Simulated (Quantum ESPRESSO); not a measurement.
# Angle-resolved view of bilayer T-SnS2, part 9 of 12

Aim: the bands that angle-resolved photoemission would see on bilayer T-SnS2, and the vacuum level.

Quantum ESPRESSO 7.5; DFT, PBEsol, plane waves, ultrasoft GBRV pseudopotentials, scalar-relativistic (the session's first sound run).

So far. Step 10 (With spin–orbit coupling): The path shows an indirect gap of 1.34 eV (valence top between K and Γ, conduction bottom at M). The least direct gap is 1.59 eV. Step 11 (Before relaxation: self-consistent run): For the gap on the k-mesh, step 4 gave 1.35 eV; this run, with another cell, gives 1.46 eV.

## Step 13: Projected DOS and spectra

projwfc.x splits the states by atom and shell, which the spectra need, since each shell has its own cross section.

The input, projwfc.in:

```
&projwfc
  prefix = 'pes'
  outdir = './tmp'
  filpdos = 'pes'
  ngauss = 0
  degauss = 0.00882
  DeltaE = 0.05
  Emin = -29.94
  Emax = 12.06
/
```

Command:

```bash
OMP_NUM_THREADS=1 mpirun -n 8 projwfc.x -in projwfc.in > projwfc.out
```

The log of the run:

```text
[banner, memory and clock lines left out]
Program PROJWFC v.7.5 starts

          URL

     ./tmp/pes.save/

     IMPORTANT: XC functional enforced from input :
     Exchange-correlation= PBESOL
                           (   1   4  10   8   0   0   0)
     Any further DFT definition will be discarded
     Please, verify this is what you really want

     negative rho (up, down):  5.168E-05 0.000E+00

     Gaussian broadening (read from input): ngauss,degauss=   0    0.008820

     Calling projwave ....
     one sub-group per band group will be used

     linear algebra parallelized on   4 procs

  Problem Sizes
  natomwfc =           34
  nx       =           17
  nbnd     =           34
  nkstot   =           19
  npwx     =         1063
  nkb      =          108

     Atomic states used for projection
     (read from pseudopotential files):

     state #   1: atom   1 (S  ), wfc  1 (l=0 m= 1)
     state #   2: atom   1 (S  ), wfc  2 (l=1 m= 1)
     state #   3: atom   1 (S  ), wfc  2 (l=1 m= 2)
     state #   4: atom   1 (S  ), wfc  2 (l=1 m= 3)
     state #   5: atom   2 (Sn ), wfc  1 (l=2 m= 1)
     state #   6: atom   2 (Sn ), wfc  1 (l=2 m= 2)
     state #   7: atom   2 (Sn ), wfc  1 (l=2 m= 3)
     state #   8: atom   2 (Sn ), wfc  1 (l=2 m= 4)
     state #   9: atom   2 (Sn ), wfc  1 (l=2 m= 5)
     state #  10: atom   2 (Sn ), wfc  2 (l=0 m= 1)
     state #  11: atom   2 (Sn ), wfc  3 (l=1 m= 1)
     state #  12: atom   2 (Sn ), wfc  3 (l=1 m= 2)
     state #  13: atom   2 (Sn ), wfc  3 (l=1 m= 3)
     state #  14: atom   3 (S  ), wfc  1 (l=0 m= 1)
     state #  15: atom   3 (S  ), wfc  2 (l=1 m= 1)
     state #  16: atom   3 (S  ), wfc  2 (l=1 m= 2)
     state #  17: atom   3 (S  ), wfc  2 (l=1 m= 3)
     state #  18: atom   4 (S  ), wfc  1 (l=0 m= 1)
     state #  19: atom   4 (S  ), wfc  2 (l=1 m= 1)
     state #  20: atom   4 (S  ), wfc  2 (l=1 m= 2)
     state #  21: atom   4 (S  ), wfc  2 (l=1 m= 3)
     state #  22: atom   5 (Sn ), wfc  1 (l=2 m= 1)
     state #  23: atom   5 (Sn ), wfc  1 (l=2 m= 2)
     state #  24: atom   5 (Sn ), wfc  1 (l=2 m= 3)
     state #  25: atom   5 (Sn ), wfc  1 (l=2 m= 4)
     state #  26: atom   5 (Sn ), wfc  1 (l=2 m= 5)
     state #  27: atom   5 (Sn ), wfc  2 (l=0 m= 1)
     state #  28: atom   5 (Sn ), wfc  3 (l=1 m= 1)
     state #  29: atom   5 (Sn ), wfc  3 (l=1 m= 2)
     state #  30: atom   5 (Sn ), wfc  3 (l=1 m= 3)
     state #  31: atom   6 (S  ), wfc  1 (l=0 m= 1)
     state #  32: atom   6 (S  ), wfc  2 (l=1 m= 1)
     state #  33: atom   6 (S  ), wfc  2 (l=1 m= 2)
     state #  34: atom   6 (S  ), wfc  2 (l=1 m= 3)

 k =   0.0000000000  0.0000000000  0.0000000000
==== e(   1) =   -21.19495 eV ====
     psi = 0.394*[#   8]+0.394*[#   9]+0.103*[#   6]+0.103*[#   7]+0.001*[#   3]
          +0.001*[#   4]+0.001*[#  16]+0.001*[#  17]
    |psi|^2 = 1.000
==== e(   2) =   -21.19495 eV ====
     psi = 0.394*[#   8]+0.394*[#   9]+0.103*[#   6]+0.103*[#   7]+0.001*[#   3]
          +0.001*[#   4]+0.001*[#  16]+0.001*[#  17]
    |psi|^2 = 1.000
==== e(   3) =   -21.18951 eV ====
     psi = 0.394*[#  25]+0.394*[#  26]+0.103*[#  23]+0.103*[#  24]+0.001*[#  20]
          +0.001*[#  21]+0.001*[#  33]+0.001*[#  34]
    |psi|^2 = 1.000
==== e(   4) =   -21.18951 eV ====
     psi = 0.394*[#  25]+0.394*[#  26]+0.103*[#  23]+0.103*[#  24]+0.001*[#  20]
          +0.001*[#  21]+0.001*[#  33]+0.001*[#  34]
    |psi|^2 = 1.000
==== e(   5) =   -21.15470 eV ====
     psi = 0.997*[#   5]+0.001*[#   2]+0.001*[#  15]
    |psi|^2 = 1.000
==== e(   6) =   -21.14916 eV ====
     psi = 0.997*[#  22]+0.001*[#  19]+0.001*[#  32]
    |psi|^2 = 1.000
==== e(   7) =   -21.12780 eV ====
     psi = 0.395*[#   6]+0.395*[#   7]+0.104*[#   8]+0.104*[#   9]
    |psi|^2 = 1.000
==== e(   8) =   -21.12780 eV ====
     psi = 0.395*[#   6]+0.395*[#   7]+0.104*[#   8]+0.104*[#   9]
    |psi|^2 = 1.000
==== e(   9) =   -21.12220 eV ====
     psi = 0.396*[#  23]+0.396*[#  24]+0.104*[#  25]+0.104*[#  26]
    |psi|^2 = 1.000
==== e(  10) =   -21.12220 eV ====
     psi = 0.396*[#  23]+0.396*[#  24]+0.104*[#  25]+0.104*[#  26]
    |psi|^2 = 1.000
==== e(  11) =   -13.98960 eV ====
     psi = 0.183*[#  14]+0.173*[#  10]+0.166*[#   1]+0.154*[#  18]+0.144*[#  27]
          +0.138*[#  31]+0.013*[#   2]+0.011*[#  32]+0.009*[#  15]+0.007*[#  19]

    |psi|^2 = 0.997
==== e(  12) =   -13.94132 eV ====
     psi = 0.177*[#  31]+0.171*[#  27]+0.165*[#  18]+0.148*[#   1]+0.143*[#  10]
          +0.136*[#  14]+0.017*[#  19]+0.015*[#  15]+0.013*[#  32]+0.011*[#   2]

    |psi|^2 = 0.997
==== e(  13) =   -12.19990 eV ====
     psi = 0.205*[#   1]+0.193*[#  14]+0.189*[#  31]+0.177*[#  18]+0.122*[#  11]
          +0.112*[#  28]
    |psi|^2 = 0.999
==== e(  14) =   -12.09321 eV ====
     psi = 0.205*[#  18]+0.197*[#  31]+0.189*[#  14]+0.180*[#   1]+0.119*[#  28]
          +0.109*[#  11]
    |psi|^2 = 0.999
==== e(  15) =    -5.55349 eV ====
     psi = 0.154*[#  15]+0.151*[#  19]+0.112*[#  10]+0.110*[#  27]+0.105*[#   2]
          +0.103*[#  32]+0.070*[#   1]+0.069*[#  31]+0.060*[#  14]+0.059*[#  18]

    |psi|^2 = 0.994
==== e(  16) =    -5.19469 eV ====
     psi = 0.134*[#  32]+0.132*[#   2]+0.122*[#  27]+0.120*[#  10]+0.092*[#  19]
          +0.089*[#  15]+0.081*[#  18]+0.079*[#  14]+0.072*[#  31]+0.071*[#   1]

    |psi|^2 = 0.993
[...]
psi = 0.248*[#  15]+0.246*[#  19]+0.238*[#  32]+0.238*[#   2]+0.006*[#  28]
          +0.005*[#  11]+0.003*[#   1]+0.003*[#  31]+0.003*[#  10]+0.003*[#  27]

[...]
psi = 0.132*[#  16]+0.132*[#  17]+0.110*[#   3]+0.110*[#   4]+0.099*[#  20]
          +0.099*[#  21]+0.074*[#  33]+0.074*[#  34]+0.047*[#  12]+0.047*[#  13]
          +0.033*[#  29]+0.033*[#  30]
[...]
psi = 0.132*[#  16]+0.132*[#  17]+0.110*[#   3]+0.110*[#   4]+0.099*[#  20]
          +0.099*[#  21]+0.074*[#  33]+0.074*[#  34]+0.047*[#  12]+0.047*[#  13]
          +0.033*[#  29]+0.033*[#  30]
[...]
psi = 0.129*[#  33]+0.129*[#  34]+0.112*[#  20]+0.112*[#  21]+0.093*[#   3]
          +0.093*[#   4]+0.080*[#  16]+0.080*[#  17]+0.048*[#  29]+0.048*[#  30]
          +0.034*[#  12]+0.034*[#  13]
[...]
psi = 0.129*[#  33]+0.129*[#  34]+0.112*[#  20]+0.112*[#  21]+0.093*[#   3]
          +0.093*[#   4]+0.080*[#  16]+0.080*[#  17]+0.048*[#  29]+0.048*[#  30]
          +0.034*[#  12]+0.034*[#  13]
[...]
psi = 0.257*[#   2]+0.255*[#  32]+0.221*[#  19]+0.219*[#  15]+0.008*[#  11]
          +0.008*[#  28]+0.008*[#  14]+0.008*[#  18]+0.004*[#  10]+0.004*[#  27]

[...]
+0.113*[#  34]+0.094*[#  20]+0.094*[#  21]
[...]
+0.002*[#   1]+0.002*[#  31]
[...]
+0.001*[#  29]+0.001*[#  30]
[...]
+0.001*[#  12]+0.001*[#  13]
[...]
+0.016*[#   4]+0.015*[#  31]+0.014*[#   1]
[...]
+0.014*[#  17]+0.008*[#  18]+0.008*[#  14]+0.001*[#  11]
[...]
+0.004*[#  30]+0.003*[#  32]
[...]
k =   0.0000000000  0.1924500897  0.0000000000
[...]
+0.001*[#   4]+0.001*[#  16]+0.001*[#  17]
[...]
+0.001*[#  21]+0.001*[#  33]+0.001*[#  34]
[...]
psi = 0.323*[#   6]+0.323*[#   7]+0.176*[#   8]+0.176*[#   9]
[...]
psi = 0.324*[#  23]+0.324*[#  24]+0.176*[#  25]+0.176*[#  26]
[...]
+0.092*[#  28]
[...]
+0.089*[#  11]
[...]
+0.005*[#  17]+0.005*[#  20]+0.005*[#  21]
[...]
+0.004*[#  14]+0.003*[#  18]+0.001*[#   1]+0.001*[#  31]
[...]
+0.005*[#   1]+0.005*[#  31]+0.004*[#  18]+0.003*[#  14]
[...]
+0.003*[#  13]+0.002*[#  15]+0.002*[#  29]+0.002*[#  30]
[...]
+0.001*[#  31]
[...]
+0.006*[#  14]+0.004*[#  31]+0.003*[#  28]+0.003*[#  11]
[...]
+0.005*[#  28]+0.004*[#  14]+0.004*[#   1]+0.003*[#  18]
[...]
+0.004*[#  33]+0.004*[#  34]+0.003*[#  20]+0.003*[#  21]
[...]
+0.007*[#  33]+0.007*[#  34]+0.006*[#  16]+0.006*[#  17]
[...]
+0.012*[#  18]+0.011*[#  14]+0.001*[#  10]+0.001*[#  27]
[...]
k =   0.0000000000  0.2886751345  0.0000000000
[...]
+0.003*[#   1]+0.003*[#  14]+0.001*[#   2]+0.001*[#  15]
[...]
+0.003*[#  18]+0.003*[#  31]+0.001*[#  19]+0.001*[#  32]
[...]
psi = 0.280*[#   8]+0.280*[#   9]+0.219*[#   6]+0.219*[#   7]
[...]
psi = 0.279*[#  25]+0.279*[#  26]+0.221*[#  23]+0.221*[#  24]
[...]
+0.001*[#  10]
[...]
+0.001*[#  31]
[...]
k =   0.0000000000  0.3849001794  0.0000000000
[...]
psi = 0.375*[#   8]+0.375*[#   9]+0.125*[#   6]+0.125*[#   7]
[...]
psi = 0.374*[#  25]+0.374*[#  26]+0.126*[#  23]+0.126*[#  24]
[...]
+0.001*[#  24]
[...]
+0.001*[#   7]
[...]
+0.001*[#  13]
[...]
+0.001*[#  19]
[...]
k =   0.0000000000  0.4811252242  0.0000000000
[...]
psi = 0.420*[#   8]+0.420*[#   9]+0.080*[#   6]+0.080*[#   7]
[...]
psi = 0.419*[#  25]+0.419*[#  26]+0.081*[#  23]+0.081*[#  24]
[...]
+0.001*[#  14]
[...]
k =   0.0000000000 -0.5773502691  0.0000000000
[...]
psi = 0.431*[#   8]+0.431*[#   9]+0.069*[#   6]+0.069*[#   7]
[...]
psi = 0.431*[#  25]+0.431*[#  26]+0.069*[#  23]+0.069*[#  24]
[...]
k =   0.0833333333  0.1443375673  0.0000000000
[...]
psi = 0.957*[#   5]+0.020*[#   6]+0.020*[#   7]
[...]
psi = 0.957*[#  22]+0.020*[#  23]+0.020*[#  24]
[...]
psi = 0.353*[#   6]+0.353*[#   7]+0.147*[#   8]+0.147*[#   9]
[...]
psi = 0.353*[#  23]+0.353*[#  24]+0.146*[#  25]+0.146*[#  26]
[...]
k =   0.0833333333  0.2405626121  0.0000000000
[...]
+0.001*[#  10]
[...]
k =   0.0833333333  0.3367876570  0.0000000000
[...]
+0.001*[#  24]
[...]
+0.001*[#   7]
[...]
+0.001*[#  15]
[...]
+0.001*[#  15]
[...]
+0.003*[#  18]+0.001*[#  14]
[...]
k =   0.0833333333  0.4330127018  0.0000000000
[...]
+0.001*[#  24]+0.001*[#   8]+0.001*[#   9]
[...]
+0.002*[#  29]+0.002*[#  30]
[...]
+0.003*[#  12]+0.003*[#  13]
[...]
+0.015*[#  31]+0.012*[#  18]
[...]
+0.013*[#  14]+0.012*[#   1]
[...]
+0.012*[#   1]+0.012*[#  18]
[...]
+0.002*[#  13]+0.002*[#  14]+0.001*[#  10]
[...]
+0.061*[#  34]+0.052*[#  19]+0.001*[#  27]
[...]
+0.022*[#  16]+0.022*[#  17]+0.002*[#  18]
[...]
+0.002*[#   1]+0.002*[#  11]
[...]
+0.002*[#   1]+0.002*[#  11]+0.002*[#  31]+0.002*[#  14]
[...]
+0.005*[#  17]+0.005*[#  27]+0.005*[#  20]+0.005*[#  21]
[...]
+0.004*[#  33]+0.004*[#  34]+0.003*[#  10]+0.003*[#  27]
[...]
+0.001*[#  31]
[...]
+0.001*[#  14]
[...]
+0.002*[#  32]
[...]
k =   0.0833333333  0.5292377467  0.0000000000
[...]
+0.006*[#   1]+0.006*[#  14]+0.002*[#   2]+0.002*[#  15]
[...]
+0.006*[#  18]+0.006*[#  31]+0.002*[#  19]+0.002*[#  32]
[...]
+0.001*[#   3]+0.001*[#   4]+0.001*[#  16]+0.001*[#  17]
[...]
+0.001*[#  20]+0.001*[#  21]+0.001*[#  33]+0.001*[#  34]
[...]
|psi|^2 = 1.000
==== e(  10) =   -21.08995 eV ====
     psi = 0.344*[#  25]+0.344*[#  26]+0.189*[#  22]+0.061*[#  23]+0.061*[#  24]

    |psi|^2 = 1.000
==== e(  11) =   -12.14834 eV ====
     psi = 0.224*[#  14]+0.197*[#   1]+0.170*[#  18]+0.148*[#  31]+0.058*[#  12]
[...]
+0.001*[#  20]+0.001*[#  21]
    |psi|^2 = 0.999
==== e(  12) =   -12.11935 eV ====
     psi = 0.215*[#  31]+0.205*[#  18]+0.167*[#   1]+0.151*[#  14]+0.058*[#  29]
[...]
+0.002*[#   2]+0.001*[#  33]+0.001*[#  34]
    |psi|^2 = 0.999
==== e(  13) =   -11.50425 eV ====
     psi = 0.258*[#   1]+0.237*[#  14]+0.205*[#  31]+0.178*[#  18]+0.036*[#  10]
[...]
+0.001*[#  33]+0.001*[#  34]+0.001*[#  32]
    |psi|^2 = 0.998
==== e(  14) =   -11.47201 eV ====
     psi = 0.254*[#  18]+0.240*[#  31]+0.196*[#  14]+0.185*[#   1]+0.036*[#  27]
[...]
+0.004*[#  13]+0.004*[#  11]+0.002*[#  20]+0.002*[#  21]+0.002*[#  23]
          +0.002*[#  24]+0.002*[#  19]+0.002*[#  33]+0.002*[#  34]+0.002*[#   6]
          +0.002*[#   7]+0.001*[#  15]+0.002*[#  25]+0.002*[#  26]+0.001*[#   3]
          +0.001*[#   4]+0.001*[#   8]+0.001*[#   9]+0.001*[#  32]
    |psi|^2 = 0.998
==== e(  15) =    -7.24213 eV ====
     psi = 0.310*[#  10]+0.176*[#  27]+0.059*[#   3]+0.059*[#   4]+0.058*[#  16]
          +0.058*[#  17]+0.037*[#  20]+0.037*[#  21]+0.033*[#  33]+0.033*[#  34]
          +0.031*[#   1]+0.030*[#  14]+0.019*[#  18]+0.019*[#  31]+0.011*[#  15]
          +0.009*[#   2]+0.005*[#  32]+0.004*[#  19]
    |psi|^2 = 0.992
==== e(  16) =    -7.22349 eV ====
     psi = 0.311*[#  27]+0.178*[#  10]+0.060*[#  33]+0.060*[#  34]+0.056*[#  20]
          +0.056*[#  21]+0.036*[#  16]+0.036*[#  17]+0.034*[#   3]+0.034*[#   4]
          +0.031*[#  31]+0.031*[#  18]+0.020*[#  14]+0.019*[#   1]+0.010*[#  19]
          +0.009*[#  32]+0.005*[#   2]+0.004*[#  15]
    |psi|^2 = 0.992
==== e(  17) =    -4.79824 eV ====
     psi = 0.108*[#  11]+0.076*[#  28]+0.072*[#  16]+0.072*[#  17]+0.071*[#   3]
          +0.071*[#   4]+0.051*[#  20]+0.051*[#  21]+0.049*[#  33]+0.049*[#  34]
```

The job ended after 1.1 s (8 MPI ranks of Arm Neoverse V2, shared host; 7.8 s of CPU time).

This step gave:

```
gap from the DOS mesh                          : 1.463 eV
share of occupied states in no projected shell : 0.0046 of the occupied states in the window
```

The two runs compared:

```tsv
quantity	this run	base run	difference
gap from the DOS mesh (eV)	1.463	1.354	0.109
```

The two runs differ clearly in the gap from the DOS mesh: 1.46 eV against 1.35 eV.

[end of part 9 of 12]

[Logs are printed without paths, hosts, clocks, repeated set-up lines and the standing remarks that a program may print on its own settings, such as how far it seeks lower states.]

[Hosts, paths, dates, database ids (printed as entryN), source tags and the programs' standing remarks are cut or masked in the printed files.]

[Maps of the electrostatic potential energy from the unnamed code leave out the sawtooth potential of an applied field or a dipole correction, so their vacuum need not be flat; work functions include it.]
